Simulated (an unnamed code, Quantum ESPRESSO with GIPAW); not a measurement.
# Shieldings and field gradients in AlH3

Wanted: NMR shieldings and quadrupolar couplings for each site of AlH3.

Solid-state NMR of this phase has given these values. 27Al quadrupolar coupling 0.25 MHz, in “Applications of Nuclear Magnetic Resonance to Metal Hydrogen Materials. Part II: High Resolution (HR) Solid State NMR” (Applications of Nuclear Magnetic Resonance to Metal Hydrogen Materials. Part II: High Reso, 2008), quoting earlier work. Signs of C_Q are not measured. The 27Al shift is 5.8 ppm against aqueous Al3+, in “Applications of Nuclear Magnetic Resonance to Metal Hydrogen Materials. Part II: High Resolution (HR) Solid State NMR” (Applications of Nuclear Magnetic Resonance to Metal Hydrogen Materials. Part II: High Reso, 2008), quoting earlier work.

Program: Quantum ESPRESSO with GIPAW 8.0dev (patched build). Level of theory: DFT, PBE, plane-wave PAW (pslibrary 1.0.0 recipes), scalar-relativistic, GIPAW; a patched development version of the program. Results are calculated unless marked as measured.

Report form: the programs' logs are mostly left out.

## (1) The starting structure

The structure is trigonal, space group R-3c (No. 167). Conventional cell: a = 4.449 Å, b = 4.449 Å, c = 11.804 Å, α = 90.00°, β = 90.00°, γ = 120.00°. Al has 6 H at 1.72 Å nearest. Nearest to H lie 2 Al at 1.72 Å. Farther neighbours are not listed.

The cell is an entry of the Crystallography Open Database.

This structure had its atoms relaxed beforehand (DFT, PBE-D3(BJ), plane-wave PAW, default files (PAW set soft_2), scalar-relativistic, the unnamed code), starting from the database entry, since shieldings follow bond lengths closely.

## (2) The SCF step

First the ground state. The response equations take the occupied wavefunctions as exact, so conv_thr is set much tighter than for an energy. No empty states are asked for: the response is solved without them. The D3 switch adds an energy alone and leaves the states untouched. The mesh has a spacing of 0.29 Å⁻¹ at most. The PAW files were made with ld1.x from the pslibrary 1.0.0 recipes, with GIPAW reconstruction switched on.

The input, scf.in:

```
&control
  calculation = 'scf'
  prefix = 'x'
  outdir = './tmp/'
  pseudo_dir = './'
/
&system
  ibrav = 0
  nat = 8
  ntyp = 2
  ecutwfc = 55
  ecutrho = 330
  nbnd = 6
  vdw_corr = 'grimme-d3'
  dftd3_version = 4
/
&electrons
  conv_thr = 1.0d-10
  mixing_beta = 0.7
  electron_maxstep = 100
/
ATOMIC_SPECIES
  Al 26.982 Al.pbe-n-kjpaw_psl.1.0.0-gipaw.UPF
  H 1.008 H.pbe-kjpaw_psl.1.0.0-gipaw.UPF
CELL_PARAMETERS angstrom
  2.22465000 1.28440228 3.93456667
  -2.22465000 1.28440228 3.93456667
  0.00000000 -2.56880455 3.93456667
ATOMIC_POSITIONS crystal
  Al 0.00000000 -0.00000000 0.00000000
  Al 0.50000000 0.50000000 0.50000000
  H 0.88213582 0.25000000 0.61786418
  H 0.25000000 0.61786418 0.88213582
  H 0.61786418 0.88213582 0.25000000
  H 0.11786418 0.75000000 0.38213582
  H 0.75000000 0.38213582 0.11786418
  H 0.38213582 0.11786418 0.75000000
K_POINTS automatic
  6 6 6 0 0 0
```

Run with:

```bash
mpirun -np 4 pw.x -nk 4 -in scf.in > scf.out
```

It converged in 10 cycles to an estimated accuracy of 7e-13 Ry, on 32 irreducible k-points.

## (3) GIPAW: job nmr

A uniform field breaks periodicity, so gipaw.x applies it as a wave of small q and takes the limit. It solves for the first-order states, builds the induced current and gets the field at each nucleus by Biot–Savart; the PAW spheres add what the smooth waves miss near the nuclei. pawproj makes the reconstruction use the PAW data sets' own projectors.

The input, nmr.in:

```
&inputgipaw
  job = 'nmr'
  prefix = 'x'
  tmp_dir = './tmp/'
  restart_mode = 'from_scratch'
  verbosity = 'low'
  q_gipaw = 0.01
  spline_ps = .true.
  conv_threshold = 1.0d-14
  use_nmr_macroscopic_shape = .true.
  pawproj(1) = .true.
  pawproj(2) = .true.
/
```

Run with:

```bash
mpirun -np 4 gipaw.x -nk 4 -in nmr.in > nmr.out
```

The f-sum rule is met to 0.0017 of 12.0 (0.01 %). Converged shieldings require that this miss be small, but a small miss does not prove them. gipaw.x warns that with these symmetry operations the susceptibility and the shape term are unreliable; the other terms are not touched.

From the symmetric part of each tensor, with principal values σ11 ≤ σ22 ≤ σ33: σ_iso is their mean, the span is σ33 − σ11 and the skew 3(σ_iso − σ22)/span. (gipaw.x prints an anisotropy in another convention.)

```csv
site,atom no.,atoms in cell,σ_iso (ppm),span (ppm),skew
Al,1,2,559.5,31.0,-1.00
H,3,6,22.74,0.81,0.23
```

The printed totals hold a macroscopic shape term of 2.7 ppm, which is taken off the shieldings here and below (some reference lines add a sphere's term back, as they say). It is the term of a spherical sample, from the valence susceptibility, a rough estimate, since the susceptibility converges slowly and lacks part of the PAW terms, above all in hexagonal and trigonal cells. Differences within the crystal don't depend on it, but shieldings of different compounds can't be compared to better than a few ppm without it.

An axis of order three or more runs through Al, so two principal values coincide and the skew is ±1. In this run the largest span is that of Al (site symmetry -3), with principal values 538.8, 569.9 and 569.9 ppm.

## (4) Electric field gradients

27Al and 2H have a quadrupole moment, which couples to the field gradient and broadens the lines. The gradient is a property of the ground-state density and needs no response; it is taken from a second code that counts the whole PAW charge. C_Q = eQV_zz/h, with Q = 0.1466 barn for 27Al, 0.00285783 barn for 2H.

This step: DFT, PBE, plane-wave PAW, default files (PAW set soft_2), scalar-relativistic, field gradients (unnamed code), on the same atoms.

The input, input.yaml:

```yaml
crystal:
  lattice:
    - [2.22465, 1.2844022764, 3.9345666667]
    - [-2.22465, 1.2844022764, 3.9345666667]
    - [0.0, -2.5688045527, 3.9345666667]
  atoms:
    - { symbol: Al, position: [0.0, 0.0, 0.0] }
    - { symbol: Al, position: [0.5, 0.5, 0.5] }
    - { symbol: H, position: [0.8821358249, 0.25, 0.6178641751] }
    - { symbol: H, position: [0.25, 0.6178641751, 0.8821358249] }
    - { symbol: H, position: [0.6178641751, 0.8821358249, 0.25] }
    - { symbol: H, position: [0.1178641751, 0.75, 0.3821358249] }
    - { symbol: H, position: [0.75, 0.3821358249, 0.1178641751] }
    - { symbol: H, position: [0.3821358249, 0.1178641751, 0.75] }
kpoints:
  mp_grid: { grid: [6, 6, 6] }
scf:
  occupations: { method: fixed }
hamiltonian:
  xc: pbe
output:
  forces: false
  stress: false
  efg: { quadrupole_moments_barn: { Al: 0.1466, H: 0.00285783 } }
```

Run with:

```bash
dft run input.yaml --threads 4 --pin off --max-ram 8192MiB --backend cpu --events-out ev --progress --plain --runs-dir out
```

Wall time 0.51 s (4 threads); peak memory 0.31 GiB; 1.4 s of CPU time.

gipaw.x (job efg) gives them too; on PAW files it lacks the augmentation charge of neighbouring atoms. V_zz in 10²¹ V/m²:

```csv
site,unnamed code,gipaw.x,"η_Q, first","η_Q, second"
Al,0.004,0.015,0.00,0.00
H,1.251,1.214,0.16,0.16
```

Gradients over 0.05 agree within 3 %.

## (5) Sites, surroundings and shifts

Covalently bonded atoms count as neighbours within 1.18 times the sum of their radii. Otherwise a cation's neighbours lie within 1.2 times its shortest bond (1.3 for large cations, each anion's radius taken off where they differ), and an anion's are the cations that count it.

```csv
site,atom no.,atoms in cell,surroundings,bonds (Å),σ_iso (ppm),C_Q (MHz),η_Q
Al,1,2,AlH6,1.721,559.5,0.02,0.00
H,3,6,bound to Al2,1.721,22.74,0.086,0.16
```

## (6) Result

Each row names what was changed: the structure as given shows what the relaxation did; another cutoff tests the basis.

Changes of σ_iso (ppm) against the run above (PBE, cutoffs 55 and 330 Ry, mesh 6×6×6).

```csv
run,f-sum miss,Al,H
structure as given,0.0017,+1.9,+0.09
cutoffs 45 and 270 Ry (coarse on purpose),0.0010,+0.0,-0.06
```

The largest move is +1.9 ppm, on Al, from structure as given.

## (7) Comparison with the measured values

```csv
quantity,site,measured,calculated,difference
27Al quadrupolar coupling (MHz),Al,0.25,0.016,-0.234
```

Without a fitted line the measured shift still tests the calculation: for an exact theory σ + δ is one number for all compounds of a nucleus, up to the shape term, which is left out of σ and differs by some ppm between compounds.

```csv
"nucleus, site",σ_iso (ppm),measured δ (ppm),σ + δ (ppm),"σ + δ of other compounds, same level"
"27Al, Al",559.5,5.8,565.3,"AlN 556.8, AlP 555.6"
```

## (8) Summary of results

| Item | Value |
| --- | --- |
| 27Al shielding without shape term | 559.5 ppm |
| 27Al size of C_Q | 0.02 MHz |
| 1H shielding without shape term | 22.74 ppm |
| 2H size of C_Q | 0.086 MHz |

In words: 27Al has one site (AlH6), with isotropic shielding 559.5 ppm (shape term left out) and C_Q 0.02 MHz. A shift needs a reference, δ = σ_ref − σ, fixed on measured compounds; for 27Al of this kind at this level too few were at hand, or they scattered too widely about a line, so none is given. For 27Al, σ + δ is 565.3 ppm here and 556.2 ppm on average over 2 other sites: with that reference and slope one the shift would be off by -9.2 ppm. The couplings are off by up to 93.7 %. The cause was not traced; the calculation is for static atoms, and field gradients are sensitive to small errors of the structure. A finer mesh and a higher cutoff were not carried through on these files. The run with cutoffs 45 and 270 Ry is off by 0.0100 ppm on Al, and by 0.06 ppm at most. Hydrogen's values are less sure: the bulk susceptibility matters on its narrow scale, and it is treated as a fixed classical nucleus at 0 K. This build of gipaw.x prints that it is not audited and that its numbers are no references by themselves. It also reports spline_ps as false although the input sets it; why was not traced.

[Logs are printed without paths, hosts, clocks, repeated set-up lines and the standing remarks that a program may print on its own settings, such as how far it seeks lower states.]

[Hosts, paths, dates, database ids (printed as entryN), source tags and the programs' standing remarks are cut or masked in the printed files.]

[Where no reference line passes its bar on scatter, no shift is given, so a measured shift of this compound may stand uncompared.]
